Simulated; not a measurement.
# ZrO2 (Cubic zirconia, Fm-3m): zone-centre modes under pressure, part 2 of 3

Wanted: Grüneisen parameters and pressure coefficients of the modes of ZrO2 (Cubic zirconia, Fm-3m).

DFT PBE, scalar-relativistic, plane waves, PAW; PAW set soft_1.

So far. Step 3 (Tight relaxation): The forces vanish by symmetry and the pressure is 0.004 GPa, within the tolerances set. The cell now holds 11.16 Å³/atom.

The database entry behind the starting cell differs from later determinations by our own check (about 0.5 % short), so it need not match the best structure at ambient conditions.

## 4. Modes at rest

The modes at rest are the reference of the series, and the response to a field gives the dielectric tensor and the Born charges.

input.yaml

```yaml
crystal:
  lattice:
    - [0.0, 2.5579416756, 2.5579416756]
    - [2.5579416756, 0.0, 2.5579416756]
    - [2.5579416756, 2.5579416756, 0.0]
  atoms:
    - { symbol: O, position: [0.25, 0.25, 0.25] }
    - { symbol: O, position: [0.75, 0.75, 0.75] }
    - { symbol: Zr, position: [0.0, 0.0, 0.0] }
kpoints:
  mp_grid: { grid: [8, 8, 8] }
hamiltonian:
  xc: pbe
  pseudopotentials: { kind: paw, paw: { folder: soft_1 } }
scf:
  occupations: { method: fixed }
output:
  eigenvalues: true
phonons:
  method: dfpt
  dielectric: true
  rigid_motions: translations
  raman: true
```

Command:

```bash
dft run input.yaml --threads 4 --pin off --max-ram 10240MiB --backend cpu --events-out ev --progress --plain --runs-dir out
```

Numbers of over 12 decimals in the logs are rounded to 6 here.

The log of the run:

```text
[...]
Crystal: 3 atoms, lattice volume = 33.474 Å³
Basis set: ecut = 420 eV, 645 PW (Γ), exchange–correlation on 50×50×50 points (8 copies of the dense FFT grid, shifted against one another)
Bands: 16, of which v1, the nominal top of the filled ones, is band 12 counted from 1 (11 counted from 0)
Symmetry: 48 space group operations
k-points: 95 of 512 (irreducible under 4 space group operations, time reversal used)
[...]
SCF iter   1: F=—  HF=-5323.928875 eV  |F-HF|=—  |Δ(HF+E_count)|=         —  Δρ=5.77e-2  dr2=1.10e0  ethr=3.10e-3  ⟨swp⟩=4.0  Hψ=6647  notcnv=0  defer=190
[...]
SCF iter   8: F=-5323.854336 eV  HF=-5323.854336 eV  |F-HF|=1.14e-10  |Δ(HF+E_count)|=   9.54e-9  Δρ=4.92e-7  dr2=3.99e-11  ethr=1.00e-12  ⟨swp⟩=7.5  Hψ=10531  notcnv=0
SCF 1 converged in 8 iterations: F = -5323.854336 eV  dr2 = 3.99e-11
[...]
DFPT response loops at Γ: preconditioner auto → none (the input reference at scf.mixing.eps_inf says where Resta's filter doesn't serve); β = 0.50; Broyden in place of MSR1
── the response to a field inside a basis, on 10×10×10 k-points: an SCF that follows is theirs, and a resumed run solves both again ──
Bands: 13, of which v1, the nominal top of the filled ones, is band 12 counted from 1 (11 counted from 0)
k-points: 110 of 1000 (irreducible under 12 space group operations)
[...]
Eigensolver: Dense (110 Hₖ)
SCF iter   1: F=—  HF=-5323.854109 eV  |F-HF|=—  |Δ(HF+E_count)|=         —  Δρ=3.49e-4  dr2=6.72e-6  ethr=1.00e-1
[...]
SCF iter   6: F=-5323.854113 eV  HF=-5323.854113 eV  |F-HF|=1.82e-12  |Δ(HF+E_count)|=  3.82e-10  Δρ=7.91e-8  dr2=1.65e-12  ethr=1.66e-12
SCF 1 converged in 6 iterations: F = -5323.854113 eV  dr2 = 1.65e-12
[...]
SCF converged after 8 iterations
Free energy (F): -5323.854336 eV
[...]
Internal energy: -5323.854336 eV  (E = F + TS)
E sigma→0 (E₀):  -5323.854336 eV
Fermi energy:    11.856214 eV
[...]
--- Band table (eV; the first three rows and the last of 95) ---
  k-point 0: bands = [... 8 lower, 6.7125, 11.3288, 11.3288, 11.3288, 15.1764, 15.1764, 18.3202, 21.0377]
  k-point 1: bands = [... 8 lower, 7.1193, 10.9620, 11.0564, 11.0564, 15.4515, 15.4515, 18.7897, 20.5389]
  k-point 2: bands = [... 8 lower, 8.0823, 10.2314, 10.5745, 10.5745, 15.8469, 15.8469, 18.5716, 20.4058]
  k-point 94: bands = [... 8 lower, 9.5041, 9.5041, 10.4952, 11.6588, 16.2335, 16.3612, 18.0138, 18.0138]
--- Phonons (Γ-DFPT): 2 representative perturbations + reference, on 95 of 512 k-points (Σ response iterations 6) ---
  k mesh reduced under 4 symmetry operations, with k and −k counted as one. Each operation leaves every solved perturbation unchanged. A smaller set is not considered because the run solves the response to a homogeneous field
  ASR residual: 1.403e-4 → 0.000e0 eV/Å²; symmetrization residual: 1.965e-6 eV/Å²
  ASR residual per site (eV/Å²): 1.01e-4 1.01e-4 1.40e-4
  Γ frequencies (cm⁻¹): 0.00 0.00 0.00 217.13 217.13 217.13 548.40 548.40 548.40
  ε∞ (high-frequency dielectric tensor):
        5.812604    -0.000000     0.000000
        0.000000     5.812604     0.000000
       -0.000000    -0.000000     5.812604
  ε⁰ (static dielectric tensor: ions relaxed, cell fixed):
       49.339237     0.000000    -0.000000
        0.000000    49.339237     0.000000
       -0.000000     0.000000    49.339237
  ε⁰ − ε∞ (ionic part):
       43.526633     0.000000    -0.000000
        0.000000    43.526633     0.000000
       -0.000000     0.000000    43.526633
  softest optical mode at Γ: 217.13 cm⁻¹; the repairs (sum rule, projections) moved no ω² at Γ by more than (1.42 cm⁻¹)²
  Born effective charges Z* (e; rows j = field, columns β = displacement):
    site 0:
        -2.87531    0.00000   -0.00000
        -0.00000   -2.87531   -0.00000
         0.00000   -0.00000   -2.87531
    site 1:
        -2.87531    0.00000   -0.00000
        -0.00000   -2.87531   -0.00000
         0.00000   -0.00000   -2.87531
    site 2:
         5.75063   -0.00000    0.00000
         0.00000    5.75063    0.00000
         0.00000    0.00000    5.75063
  Z* charge neutrality: 2.339e-5 e pre-enforcement
  k-mesh period / interband length: 28.9 Å / 1.33 Å = 21.69 at k = (0.0000, 0.0000, 0.0000), direct gap 3.848 eV — 14 or more, which is no proof of convergence
  Raman tensors (in the event stream and the table raman_tensors.tsv): an entry may err by 4.9e-3 Å², one of the second-order susceptibility by 3.0e-19 pm/V (basis, points and sum rule); their sum over the sites missed zero by 4.441e-16 Å² ahead of its enforcement
  optical modes at Γ without the LO–TO term, one row a degenerate level:
      ω (cm⁻¹)  modes    IR ((D/Å)²/amu)  static Raman (Å⁴/amu)  depolarisation
        217.13      3            96.6213                 0.0000               —
        548.40      3             0.0000               111.3052           0.750
  optical modes at Γ + LO–TO along q̂ = [1.0000, 0.0000, 0.0000]:
      ω (cm⁻¹)  modes    IR ((D/Å)²/amu)  static Raman (Å⁴/amu)  depolarisation
        217.13      2            64.4142                 0.0000               —
        548.40      3             0.0000               111.3052           0.750
        632.61      1            32.2071                 0.0000               —
  optical modes at Γ + LO–TO along q̂ = [0.0000, 1.0000, 0.0000]:
      ω (cm⁻¹)  modes    IR ((D/Å)²/amu)  static Raman (Å⁴/amu)  depolarisation
        217.13      2            64.4142                 0.0000               —
        548.40      3             0.0000               111.3052           0.750
        632.61      1            32.2071                 0.0000               —
  optical modes at Γ + LO–TO along q̂ = [0.0000, 0.0000, 1.0000]:
      ω (cm⁻¹)  modes    IR ((D/Å)²/amu)  static Raman (Å⁴/amu)  depolarisation
        217.13      2            64.4142                 0.0000               —
        548.40      3             0.0000               111.3052           0.750
        632.61      1            32.2071                 0.0000               —
```

It took 49 s on 4 threads of INTEL XEON PLATINUM 8581C at 2.30GHz (Emerald Rapids), shared host; peak memory 1.1 GiB.

The column dr2 measures how far the density is from self-consistency, as an energy; F and HF (Harris–Foulkes) agree once it is small.

This step gave:

| Property | Result |
| --- | --- |
| sum-rule residual before enforcement | 1.40e-4 eV/Å² |
| miss of the charge sum rule | 2.34e-5 e |
| point group | m-3m |
| highest optical mode at the zone centre (no LO-TO term) | 548.4 cm⁻¹ |
| lowest optical zone-centre mode | 217.1 cm⁻¹ |
| mean high-frequency dielectric constant | 5.813 |
| largest Born charge (third of the trace) | 5.751 e |
| mean static dielectric constant | 49.34 |
| top of the zone-centre spectrum with the field | 632.6 cm⁻¹ |

Without the LO-TO term. Patterns of degenerate modes are one choice out of their space. The modes at Γ (shares of kinetic energy by element, %):

| mode | frequency (cm⁻¹) | symmetry | O % | Zr % |
| --- | --- | --- | --- | --- |
| 1 | 0.0 | acoustic | 26 | 74 |
| 2 | 0.0 | acoustic | 26 | 74 |
| 3 | 0.0 | acoustic | 26 | 74 |
| 4 | 217.1 | T1u | 74 | 26 |
| 5 | 217.1 | T1u | 74 | 26 |
| 6 | 217.1 | T1u | 74 | 26 |
| 7 | 548.4 | T2g | 100 | 0 |
| 8 | 548.4 | T2g | 100 | 0 |
| 9 | 548.4 | T2g | 100 | 0 |

Displacements in mode 5 (217.1 cm⁻¹), the largest set to 1:
```
O1   0.00 -0.46  1.00
O2   0.00 -0.46  1.00
Zr3  0.00  0.16 -0.35
```

Displacements in mode 8 (548.4 cm⁻¹), the largest set to 1:
```
O1   0.00 -1.00  0.09
O2   0.00  1.00 -0.09
Zr3  0.00  0.00  0.00
```

Optical modes at the zone centre, without and with the macroscopic field of the longitudinal modes; each column is sorted by frequency, so a row need not hold one and the same mode. Modes with and without the field, by row:

| rank among optical modes | no field (cm⁻¹) | q along (1, 0, 0) (cm⁻¹) |
| --- | --- | --- |
| 1 | 217.1 | 217.1 |
| 2 | 217.1 | 217.1 |
| 3 | 217.1 | 548.4 |
| 4 | 548.4 | 548.4 |
| 5 | 548.4 | 548.4 |
| 6 | 548.4 | 632.6 |

Born charge (rows field, columns displacement) (e), principal values of the symmetric part by kind of site:

| atom | atoms with these values | low | middle | high | mean |
| --- | --- | --- | --- | --- | --- |
| O1 | 2 | -2.88 | -2.88 | -2.88 | -2.88 |
| Zr3 | 1 | 5.75 | 5.75 | 5.75 | 5.75 |

In full for O1:

```
-2.88  0.00  0.00
 0.00 -2.88  0.00
 0.00  0.00 -2.88
```

High-frequency dielectric tensor:

```
5.81 0.00 0.00
0.00 5.81 0.00
0.00 0.00 5.81
```

Static dielectric tensor (ions relaxed, fixed cell):

```
49.34  0.00  0.00
 0.00 49.34  0.00
 0.00  0.00 49.34
```

Transverse modes. Infrared lines, with heights relative to the strongest:

| position (cm⁻¹) | label | relative intensity |
| --- | --- | --- |
| 217 | T1u | 100 |
| 548 | T2g | 0.0 |

Activity x (w_L - w)^4 (n + 1)/w, 532 nm, 300 K; modes without the macroscopic field alone. Lines of the Raman spectrum (strongest = 100):

| position (cm⁻¹) | label | relative intensity |
| --- | --- | --- |
| 217 | T1u | 0.0 |
| 548 | T2g | 100 |

Before it was imposed, the acoustic sum rule was missed by 1.4e-4 eV/Å² and the charge sum rule by 2.3e-5 e. Small misses are needed for a sound result but don't prove that mesh and cutoff are converged. The lowest optical mode is real, 217 cm⁻¹.

## 5. Ground state of a member: 1.06 times the volume at rest

The cell is set to 1.06 times the volume at rest; symmetry leaves nothing else free, so this is a single point.

input.yaml, the sections that differ from step 4:

```yaml
crystal:
  lattice:
    - [0.0, 2.6081101314, 2.6081101314]
    - [2.6081101314, 0.0, 2.6081101314]
    - [2.6081101314, 2.6081101314, 0.0]
  atoms:
    - { symbol: O, position: [0.25, 0.25, 0.25] }
    - { symbol: O, position: [0.75, 0.75, 0.75] }
    - { symbol: Zr, position: [0.0, 0.0, 0.0] }
output:
  forces: true
  stress: true
  eigenvalues: true
# kpoints, hamiltonian, scf: as in step 4
# phonons: removed
```

The log of the run:

```text
[...]
Crystal: 3 atoms, lattice volume = 35.482 Å³
Basis set: ecut = 420 eV, 701 PW (Γ), exchange–correlation on 50×50×50 points (8 copies of the dense FFT grid, shifted against one another)
Bands: 16, of which v1, the nominal top of the filled ones, is band 12 counted from 1 (11 counted from 0)
Symmetry: 48 space group operations
[...]
k-points: 29 of 512
[...]
SCF iter   1: F=—  HF=-5323.795010 eV  |F-HF|=—  |Δ(HF+E_count)|=         —  Δρ=5.19e-2  dr2=9.30e-1  ethr=3.10e-3  ⟨swp⟩=4.0  Hψ=1995  notcnv=0  defer=58
[...]
SCF iter   7: F=-5323.774257 eV  HF=-5323.774257 eV  |F-HF|=3.42e-8  |Δ(HF+E_count)|=   1.05e-7  Δρ=1.63e-5  dr2=8.91e-8  ethr=4.17e-10  ⟨swp⟩=5.4  Hψ=2490  notcnv=0
SCF 1 converged in 7 iterations: F = -5323.774257 eV  dr2 = 8.91e-8
[...]
SCF converged after 7 iterations
Free energy (F): -5323.774257 eV
[...]
Internal energy: -5323.774257 eV  (E = F + TS)
E sigma→0 (E₀):  -5323.774257 eV
Fermi energy:    10.943946 eV
[...]
--- Stress (GPa, compression-positive) ---
      -12.151674       0.000000      -0.000000
       -0.000000     -12.151674      -0.000000
       -0.000000      -0.000000     -12.151674
  P = ⅓ Tr σ = -12.1517 GPa (-121.517 kbar)
--- Band table (eV; the first three rows and the last of 29) ---
  k-point 0: bands = [... 8 lower, 6.1239, 10.4391, 10.4391, 10.4391, 14.0995, 14.0995, 16.9807, 19.4498]
  k-point 1: bands = [... 8 lower, 6.4904, 10.0754, 10.1858, 10.1858, 14.3437, 14.3437, 17.4554, 19.0032]
  k-point 2: bands = [... 8 lower, 7.3662, 9.3575, 9.7287, 9.7287, 14.6954, 14.6954, 17.2386, 18.8867]
  k-point 28: bands = [... 8 lower, 8.6938, 8.6938, 9.6540, 10.7635, 15.0649, 15.1588, 16.6158, 16.6158]
```

Run time: 0.3 s. Hardware: 4 threads; peak memory 0.35 GiB.

This step gave:

```yaml
pressure: -12.15 GPa
gap_on_the_k_mesh: 3.156 eV
volume_per_atom: 11.83 Å³
```

The forces vanish by symmetry, at a pressure of -12.15 GPa.

## 6. Zone-centre modes of the member: 1.06 times the volume at rest

The zone-centre modes follow for 1.06 times the volume at rest, with the response to a field.

Edit input.yaml of step 5 so:

```diff
@@ -17,4 +17,6 @@
 output:
-  forces: true
-  stress: true
   eigenvalues: true
+phonons:
+  method: dfpt
+  dielectric: true
+  rigid_motions: translations
```

The log of the run:

```text
[...]
Crystal: 3 atoms, lattice volume = 35.482 Å³
Basis set: ecut = 420 eV, 701 PW (Γ), exchange–correlation on 50×50×50 points (8 copies of the dense FFT grid, shifted against one another)
Bands: 16, of which v1, the nominal top of the filled ones, is band 12 counted from 1 (11 counted from 0)
Symmetry: 48 space group operations
k-points: 95 of 512 (irreducible under 4 space group operations, time reversal used)
[...]
SCF iter   1: F=—  HF=-5323.795144 eV  |F-HF|=—  |Δ(HF+E_count)|=         —  Δρ=5.19e-2  dr2=9.31e-1  ethr=3.10e-3  ⟨swp⟩=4.0  Hψ=6588  notcnv=0  defer=189
[...]
SCF iter   9: F=-5323.774257 eV  HF=-5323.774257 eV  |F-HF|=9.09e-13  |Δ(HF+E_count)|=  5.98e-10  Δρ=1.12e-7  dr2=2.33e-12  ethr=1.00e-12  ⟨swp⟩=7.1  Hψ=8102  notcnv=0
SCF 1 converged in 9 iterations: F = -5323.774257 eV  dr2 = 2.33e-12
[...]
SCF converged after 9 iterations
Free energy (F): -5323.774257 eV
[...]
Internal energy: -5323.774257 eV  (E = F + TS)
E sigma→0 (E₀):  -5323.774257 eV
Fermi energy:    10.944163 eV
[...]
--- Band table (eV; the first three rows and the last of 95) ---
  k-point 0: bands = [... 8 lower, 6.1240, 10.4393, 10.4393, 10.4393, 14.0994, 14.0994, 16.9811, 19.4499]
  k-point 1: bands = [... 8 lower, 6.4906, 10.0756, 10.1860, 10.1860, 14.3437, 14.3437, 17.4557, 19.0032]
  k-point 2: bands = [... 8 lower, 7.3663, 9.3577, 9.7289, 9.7289, 14.6954, 14.6954, 17.2388, 18.8867]
  k-point 94: bands = [... 8 lower, 8.6939, 8.6939, 9.6542, 10.7637, 15.0650, 15.1588, 16.6157, 16.6157]
[...]
ASR residual: 7.503e-5 → 0.000e0 eV/Å²; symmetrization residual: 1.804e-6 eV/Å²
  ASR residual per site (eV/Å²): 8.17e-6 8.17e-6 7.50e-5
  Γ frequencies (cm⁻¹): 0.00 0.00 0.00 141.28 141.28 141.28 501.75 501.75 501.75
  ε∞ (high-frequency dielectric tensor):
        5.915798    -0.000000    -0.000000
        0.000000     5.915798     0.000000
       -0.000000    -0.000000     5.915798
  ε⁰ (static dielectric tensor: ions relaxed, cell fixed):
      102.824064    -0.000000     0.000000
       -0.000000   102.824064     0.000000
        0.000000     0.000000   102.824064
  ε⁰ − ε∞ (ionic part):
       96.908266    -0.000000     0.000000
       -0.000000    96.908266     0.000000
        0.000000     0.000000    96.908266
[...]
Born effective charges Z* (e; rows j = field, columns β = displacement):
    site 0:
        -2.87413    0.00000   -0.00000
         0.00000   -2.87413    0.00000
        -0.00000    0.00000   -2.87413
    site 1:
        -2.87413    0.00000   -0.00000
        -0.00000   -2.87413   -0.00000
         0.00000    0.00000   -2.87413
    site 2:
         5.74826   -0.00000    0.00000
         0.00000    5.74826    0.00000
         0.00000   -0.00000    5.74826
  Z* charge neutrality: 2.079e-5 e pre-enforcement
[...]
optical modes at Γ without the LO–TO term, one row a degenerate level:
      ω (cm⁻¹)  modes    IR ((D/Å)²/amu)
        141.28      3            96.5418
        501.75      3             0.0000
  optical modes at Γ + LO–TO along q̂ = [1.0000, 0.0000, 0.0000]:
      ω (cm⁻¹)  modes    IR ((D/Å)²/amu)
        141.28      2            64.3612
        501.75      3             0.0000
        589.02      1            32.1806
  optical modes at Γ + LO–TO along q̂ = [0.0000, 1.0000, 0.0000]:
      ω (cm⁻¹)  modes    IR ((D/Å)²/amu)
        141.28      2            64.3612
        501.75      3             0.0000
        589.02      1            32.1806
  optical modes at Γ + LO–TO along q̂ = [0.0000, 0.0000, 1.0000]:
      ω (cm⁻¹)  modes    IR ((D/Å)²/amu)
        141.28      2            64.3612
        501.75      3             0.0000
        589.02      1            32.1806
```

The job ended after 4.4 s (4 threads; peak memory 0.55 GiB; 16 s of CPU time).

Numbers from this step:

```
gap on the k-mesh                                       : 3.155 eV
sum-rule residual before enforcement                    : 7.50e-5 eV/Å²
miss of the charge sum rule                             : 2.08e-5 e
highest optical mode at the zone centre (no LO-TO term) : 501.8 cm⁻¹
lowest optical zone-centre mode                         : 141.3 cm⁻¹
mean high-frequency dielectric constant                 : 5.916
largest Born charge (third of the trace)                : 5.748 e
mean static dielectric constant                         : 102.8
top of the zone-centre spectrum with the field          : 589.0 cm⁻¹
```

Without the LO-TO term. Patterns of degenerate modes are one choice out of their space. Modes at Γ, with each element's share of the kinetic energy:

| mode | frequency (cm⁻¹) | symmetry | O % | Zr % |
| --- | --- | --- | --- | --- |
| 1 | 0.0 | acoustic | 26 | 74 |
| 2 | 0.0 | acoustic | 26 | 74 |
| 3 | 0.0 | acoustic | 26 | 74 |
| 4 | 141.3 | T1u | 74 | 26 |
| 5 | 141.3 | T1u | 74 | 26 |
| 6 | 141.3 | T1u | 74 | 26 |
| 7 | 501.8 | T2g | 100 | 0 |
| 8 | 501.8 | T2g | 100 | 0 |
| 9 | 501.8 | T2g | 100 | 0 |

Displacements in mode 6 (141.3 cm⁻¹), the largest set to 1:
```
O1  -0.11  0.15  1.00
O2  -0.11  0.15  1.00
Zr3  0.04 -0.05 -0.35
```

Displacements in mode 9 (501.8 cm⁻¹), the largest set to 1:
```
O1   0.00 -1.00  0.03
O2   0.00  1.00 -0.03
Zr3  0.00  0.00  0.00
```

Transverse modes. Infrared lines, with heights relative to the strongest:

| position (cm⁻¹) | label | relative intensity |
| --- | --- | --- |
| 141 | T1u | 100 |
| 502 | T2g | 0.0 |

Without the LO-TO term the lowest optical mode is real, 141 cm⁻¹, and the highest lies at 501.8 cm⁻¹.

Between step 4 and this run (volume ratio 1.06) the value for the highest optical mode at the zone centre (no LO-TO term) moves from 548 cm⁻¹ to 502 cm⁻¹ (-9 %).

## 7. Ground state of a member: 0.9 times the volume at rest

The cell is set to 0.9 times the volume at rest; symmetry leaves nothing else free, so this is a single point.

input.yaml, the sections that differ from step 6:

```yaml
crystal:
  lattice:
    - [0.0, 2.4696655342, 2.4696655342]
    - [2.4696655342, 0.0, 2.4696655342]
    - [2.4696655342, 2.4696655342, 0.0]
  atoms:
    - { symbol: O, position: [0.25, 0.25, 0.25] }
    - { symbol: O, position: [0.75, 0.75, 0.75] }
    - { symbol: Zr, position: [0.0, 0.0, 0.0] }
output:
  forces: true
  stress: true
  eigenvalues: true
# kpoints, hamiltonian, scf: as in step 6
# phonons: removed
```

The log of the run:

```text
[...]
Crystal: 3 atoms, lattice volume = 30.126 Å³
Basis set: ecut = 420 eV, 609 PW (Γ), exchange–correlation on 48×48×48 points (8 copies of the dense FFT grid, shifted against one another)
Bands: 16, of which v1, the nominal top of the filled ones, is band 12 counted from 1 (11 counted from 0)
Symmetry: 48 space group operations
[...]
k-points: 29 of 512
[...]
--- Band table (eV; the first three rows and the last of 29) ---
  k-point 0: bands = [... 8 lower, 7.8465, 13.0580, 13.0580, 13.0580, 17.2291, 17.2291, 20.8781, 24.1255]
  k-point 1: bands = [... 8 lower, 8.3425, 12.6870, 12.7463, 12.7463, 17.5701, 17.5701, 21.3310, 23.5161]
  k-point 2: bands = [... 8 lower, 9.4862, 11.9410, 12.2203, 12.2203, 18.0581, 18.0581, 21.0906, 23.3461]
  k-point 28: bands = [... 8 lower, 11.0992, 11.0992, 12.1246, 13.3934, 18.4795, 18.6733, 20.7288, 20.7288]
[key lines of the parts left out:]
SCF converged after 8 iterations
Free energy (F): -5323.558489 eV
Fermi energy:    13.623729 eV
P = ⅓ Tr σ = 31.0103 GPa (310.103 kbar)
```

Run time: 0.33 s. Hardware: 4 threads; peak memory 0.33 GiB.

This step gave:

```yaml
pressure: 31.01 GPa
gap_on_the_k_mesh: 3.605 eV
volume_per_atom: 10.04 Å³
```

The forces vanish by symmetry, at a pressure of 31.01 GPa.

[end of part 2 of 3]

[Logs are printed without paths, hosts, clocks, repeated set-up lines and the standing remarks that a program may print on its own settings, such as how far it seeks lower states.]

[Hosts, paths, dates, database ids (printed as entryN), source tags and the programs' standing remarks are cut or masked in the printed files.]
